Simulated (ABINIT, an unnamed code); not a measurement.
# Li2HN (R3m): G0W0 with ABINIT, start to end, part 3 of 3

Wanted: ground state, empty states, screening and self-energy for Li2HN (R3m).

ABINIT 10.8.3.22 (patched build); PBEsol and many-body steps on it, plane waves. Known limits of the many-body steps: not at the basis limit; coarse k mesh.

So far. Step 3 (Bands along the symmetry lines): The gap is 2.408 eV, as in the run before at this level. Step 4 (Empty states on the mesh, 4×4×4 mesh, 91 bands): On this mesh the gap is 2.408 eV.

## (5) Screening, 4×4×4 mesh, 83 bands, screening to 176.9 eV

The RPA dielectric matrix is built and inverted for each q.

This step: RPA screening on PBEsol, plane waves, norm-conserving pseudopotentials.

The input, run.abi:

```
acell 3*1.0 Angstrom
rprim 
  1.801550854310 1.040125870694 3.032341226900
  -1.801550854310 1.040125870694 3.032341226900
  0.000000000000 -2.080251741389 3.032341226900
ntypat 3
znucl 3 1 7
natom 4
typat 1 1 2 3
xred 
  0.282210000000 0.282210000000 0.282210000000
  0.747246000000 0.747246000000 0.747246000000
  0.088517000000 0.088517000000 0.088517000000
  0.975026000000 0.975026000000 0.975026000000
pp_dirpath "pseudos"
pseudos "Li.upf, H.upf, N.upf"
ecut 36
ngkpt 4 4 4
nshiftk 1
shiftk 0 0 0
kptopt 1
chksymbreak 0
istwfk *1
occopt 1
irdwfk 1
optdriver 3
nband 83
ecuteps 6.5
inclvkb 2
awtr 1
symchi 1
indata_prefix "in"
outdata_prefix "out"
tmpdata_prefix "tmp"
```

Command:

```
> abinit run.abi > log
```

Numbers of over 12 decimals in the logs are rounded to 6 here.

The log of the run:

```text
.Version 10.8.3.22 of ABINIT. v10.8.2 released Aug 2026.

 Symmetries : space group R3 m (#160); Bravais hR (rhombohedral)
[... echo of the input left out ...]
== DATASET  1 ==================================================================
-   mpi_nproc: 1, omp_nthreads: -1 (-1 if OMP is not activated)

--- !DatasetInfo
iteration_state: {dtset: 1, }
dimensions: {natom: 4, nkpt: 13, mband: 83, nsppol: 1, nspinor: 1, nspden: 1, mpw: 2393, }
cutoff_energies: {ecut:  36.0, pawecutdg:  -1.0, }
electrons: {nelect:   1.20000000E+01, charge:   0.00000000E+00, occopt:   1.00000000E+00, tsmear:   1.00000000E-02, }

 SCREENING: Calculation of the susceptibility and dielectric matrices

 Based on a program developped by R.W. Godby, V. Olevano, G. Onida, and L. Reining.
 Incorporated in ABINIT by V. Olevano, G.-M. Rignanese, and M. Torrent.
.Using double precision arithmetic ; gwpc =  8

[... cell and pseudopotentials left out ...]
--------------------------------------------------------------------------------

 ==== K-mesh for the wavefunctions ====
 Number of points in the irreducible wedge :    13
[... list of points left out ...]
 Together with  6 symmetry operations and time-reversal symmetry
 yields    64 points in the full Brillouin Zone.

 ==== Q-mesh for the screening function ====
 Number of points in the irreducible wedge :    13
[... list of points left out ...]
 Together with  6 symmetry operations and time-reversal symmetry
 yields    64 points in the full Brillouin Zone.

 setmesh: FFT mesh size selected  =    27x   27x   27
          total number of points  =        19683

 vcoul_init : cutoff-mode = AUXILIARY_FUNCTION
 q-points for optical limit:   1
     1)      0.000010    0.000020    0.000030

- screening: taking advantage of time-reversal symmetry
- Maximum band index for partially occupied states nbvw = 6
- Remaining bands to be divided among processors   nbcw = 77
- Number of bands treated by each node ~77

 Number of electrons calculated from density =   12.0000; Expected =   12.0000
 average of density, n =  0.052158
 r_s =    1.6603
 omega_plasma =   22.0301 [eV]

 calculating chi0 at frequencies [eV] :
  1    0.000000E+00    0.000000E+00
  2    0.000000E+00    2.203013E+01

--------------------------------------------------------------------------------
  q-point number  1        q = ( 0.000000, 0.000000, 0.000000) [r.l.u.]
--------------------------------------------------------------------------------
[... chi0 elements left out ...]
 For q-point:  0.000010 0.000020 0.000030
  dielectric constant =   3.6308
  dielectric constant without local fields =   4.1609

  Average fulfillment of the sum rule on Im[epsilon] for q-point    1 :     75.20  [%]
[... wings left out ...]
  q-point number  2        q = ( 0.250000, 0.000000, 0.000000) [r.l.u.]
--------------------------------------------------------------------------------
[... chi0 elements left out ...]
  Average fulfillment of the sum rule on Im[epsilon] for q-point    2 :     85.50  [%]

 [... 11 further q-points ...]
```

Numbers from this step:

```yaml
eps_infinity_with_local_fields_on_this_mesh_along_the_program_s_q_direction: 3.631
the_same_without_local_fields: 4.161
plasma_frequency: 22.03 eV
plane_waves_in_the_screening_matrix: 169
```

Local fields lower ε∞ by 13 %. On a Γ-centred mesh this coarse the value itself is usually too large, while a short band sum pulls it down.

## (6) Self-energy, 4×4×4 mesh, 83 bands, screening to 176.9 eV

The self-energy is evaluated for the states that the input lists, and the levels follow from it, in one-shot runs by the linearised quasiparticle equation.

This step: G0W0 on PBEsol, plane waves, norm-conserving pseudopotentials.

run.abi, as its differences from that of step 5:

```diff
@@ -25,8 +25,15 @@
 irdwfk 1
-optdriver 3
+optdriver 4
 nband 83
+gwcalctyp 0
+ecutsigx 36
+symsigma 1
+nkptgw 1
+kptgw 
+  0.0000000000 0.0000000000 0.0000000000
+bdgw 
+  5 8
 ecuteps 6.5
-inclvkb 2
-awtr 1
-symchi 1
+irdscr 1
+ppmodel 1
 indata_prefix "in"
```

Command:

```
> abinit run.abi > log
```

The log of the run:

```text
.Version 10.8.3.22 of ABINIT. v10.8.2 released Aug 2026.

 Symmetries : space group R3 m (#160); Bravais hR (rhombohedral)
[... echo of the input left out ...]
== DATASET  1 ==================================================================
-   mpi_nproc: 1, omp_nthreads: -1 (-1 if OMP is not activated)

--- !DatasetInfo
iteration_state: {dtset: 1, }
dimensions: {natom: 4, nkpt: 13, mband: 83, nsppol: 1, nspinor: 1, nspden: 1, mpw: 2393, }
cutoff_energies: {ecut:  36.0, pawecutdg:  -1.0, }
electrons: {nelect:   1.20000000E+01, charge:   0.00000000E+00, occopt:   1.00000000E+00, tsmear:   1.00000000E-02, }

 SIGMA: Calculation of the GW corrections

 Based on a program developped by R.W. Godby, V. Olevano, G. Onida, and L. Reining.
 Incorporated in ABINIT by V. Olevano, G.-M. Rignanese, and M. Torrent.
.Using double precision arithmetic ; gwpc =  8

[... cell and pseudopotentials left out ...]
--------------------------------------------------------------------------------

 ==== K-mesh for the wavefunctions ====
 Number of points in the irreducible wedge :    13
[... list of points left out ...]
 Together with  6 symmetry operations and time-reversal symmetry
 yields    64 points in the full Brillouin Zone.

 ==== Q-mesh for screening function ====
 Number of points in the irreducible wedge :    13
[... list of points left out ...]
 Together with  6 symmetry operations and time-reversal symmetry
 yields    64 points in the full Brillouin Zone.

 vcoul_init : cutoff-mode = AUXILIARY_FUNCTION
 q-points for optical limit:   1
     1)      0.000010    0.000020    0.000030
 setmesh: FFT mesh size selected  =    40x   40x   40
          total number of points  =        64000

 Number of electrons calculated from density =   12.0000; Expected =   12.0000
 average of density, n =  0.052158
 r_s =    1.6603
 omega_plasma =   22.0301 [eV]

 === KS Band Gaps ===
  >>>> For spin  1
   Minimum direct gap =   2.4084 [eV], located at k-point      :   0.0000  0.0000  0.0000
   Fundamental gap    =   2.4084 [eV], Top of valence bands at :   0.0000  0.0000  0.0000
                                       Bottom of conduction at :   0.0000  0.0000  0.0000
 SIGMA fundamental parameters:
 PLASMON POLE MODEL  1
 number of plane-waves for SigmaX                 2373
 number of plane-waves for SigmaC and W            169
 number of plane-waves for wavefunctions          2373
 number of bands                                    83
 number of independent spin polarizations            1
 number of spinorial components                      1
 number of k-points in IBZ                          13
 number of q-points in IBZ                          13
 number of symmetry operations                       6
 number of k-points in BZ                           64
 number of q-points in BZ                           64
 number of frequencies for dSigma/dE                 9
 frequency step for dSigma/dE [eV]                0.25
 number of omega for Sigma on real axis              0
 max omega for Sigma on real axis  [eV]           0.00
 zcut for avoiding poles [eV]                     0.10

 EPSILON^-1 parameters (SCR file):
 dimension of the eps^-1 matrix on file            169
 dimension of the eps^-1 matrix used               169
 number of plane-waves for wavefunctions          2373
 number of bands                                    83
 number of q-points in IBZ                          13
 number of frequencies                               2
 number of real frequencies                          1
 number of imag frequencies                          1

 matrix elements of self-energy operator (all in [eV])

 Perturbative Calculation

--- !SelfEnergy_ee
iteration_state: {dtset: 1, }
kpoint     : [   0.000,    0.000,    0.000, ]
spin       : 1
KS_gap     :    2.408
QP_gap     :    4.079
Delta_QP_KS:    1.671
data: !SigmaeeData |
     Band     E0 <VxcDFT>   SigX SigC(E0)      Z dSigC/dE  Sig(E)    E-E0       E
        5   1.344 -15.942 -19.982   2.942   0.767  -0.304 -16.784  -0.842   0.502
        6   1.344 -15.942 -19.982   2.942   0.767  -0.304 -16.784  -0.842   0.502
        7   3.753 -10.253  -5.816  -3.422   0.817  -0.224  -9.424   0.829   4.581
        8   8.129  -9.332  -4.079  -3.957   0.822  -0.217  -8.267   1.065   9.193

== END DATASET(S) ==============================================================
================================================================================

 -outvars: echo values of variables after computation  --------
           etotal      0.0000000000E+00
            nband          83
             nkpt          13
          spgroup         160
 [... the other variables as echoed above ...]

 Calculation completed.
```

Numbers from this step:

```yaml
g0w0_gap_on_the_points_computed: 4.079 eV
starting_gap_on_the_mesh: 2.408 eV
k_of_the_valence_top: 0, 0, 0
k_of_the_conduction_bottom: 0, 0, 0
z_at_the_valence_top: 0.767
z_at_the_conduction_bottom: 0.817
least_direct_g0w0_gap_on_the_computed_points: 4.079 eV
```

The gap on the mesh goes from 2.41 eV to 4.08 eV, a correction of +1.67 eV.

Limits: finite bands, cutoff and mesh; coarse k mesh. v1 is the top filled band, c1 the lowest empty one. Levels before and after the correction, in eV, zero at the valence-band top of each column:

|  | conduction bottom | valence top |
| --- | --- | --- |
| Kohn-Sham | 2.41 | 0.00 |
| G0W0 | 4.08 | 0.00 |

|  | level | energy (eV) |
| --- | --- | --- |
| Kohn-Sham | Γ v2-v1 | 0.000 |
| Kohn-Sham | Γ c1 | 2.408 |
| Kohn-Sham | Γ c2 | 6.784 |
| G0W0 | Γ v2-v1 | 0.000 |
| G0W0 | Γ c1 | 4.079 |
| G0W0 | Γ c2 | 8.691 |

## (8) Outcome

| Quantity | Value |
| --- | --- |
| PBEsol gap | 2.41 eV, direct |
| G0W0 gap on the mesh | 4.08 eV |
| GW settings | 4×4×4 mesh, 83 bands, screening to 176.9 eV, Godby-Needs plasmon pole |
| known limits | not at the basis limit; coarse k mesh |

In words: G0W0 moves the gap on the mesh from 2.41 eV to 4.08 eV (+1.67 eV), with Z of 0.77 and 0.82 at the edges. Local fields lower the RPA ε∞ on this mesh from 4.16 to 3.63; a Γ-centred mesh this coarse tends to raise both, most where the direct gap is narrow, while a short band sum lowers them. Only 1 of the mesh's irreducible points was corrected, so a valley elsewhere could overtake. Bands and cutoff are finite, so the gap is not at the basis limit. The miss can reach some tenths of an eV and take either sign; the mesh is an error of its own. In the G0W0 run levels were corrected at 1 k point alone, so a gap called «on the mesh» is the least over those, and an edge elsewhere would be missed. The 4×4×4 mesh is coarse for this cell, which bears on the long-range parts of exchange and screening.

[Paths, hosts, dates, memory and timing lines, banners, echoed tables and standing remarks are left out of the program output.]

[Logs are printed without paths, hosts, clocks, repeated set-up lines and the standing remarks that a program may print on its own settings, such as how far it seeks lower states.]

[Runs of the session that timed out or met a known fault of the program may be left out.]

[Hosts, paths, dates, database ids (printed as entryN), source tags and the programs' standing remarks are cut or masked in the printed files.]

[G0W0 gaps are taken among the corrected bands and points alone; a level outside them can change the order at an edge.]

[Where the unnamed code stands beside ABINIT at settings called matched, ABINIT's density can come from a denser mesh and the files from another edition; pairs whose starting gaps differed by over 0.03 eV were left out, so agreement reads better than it is.]
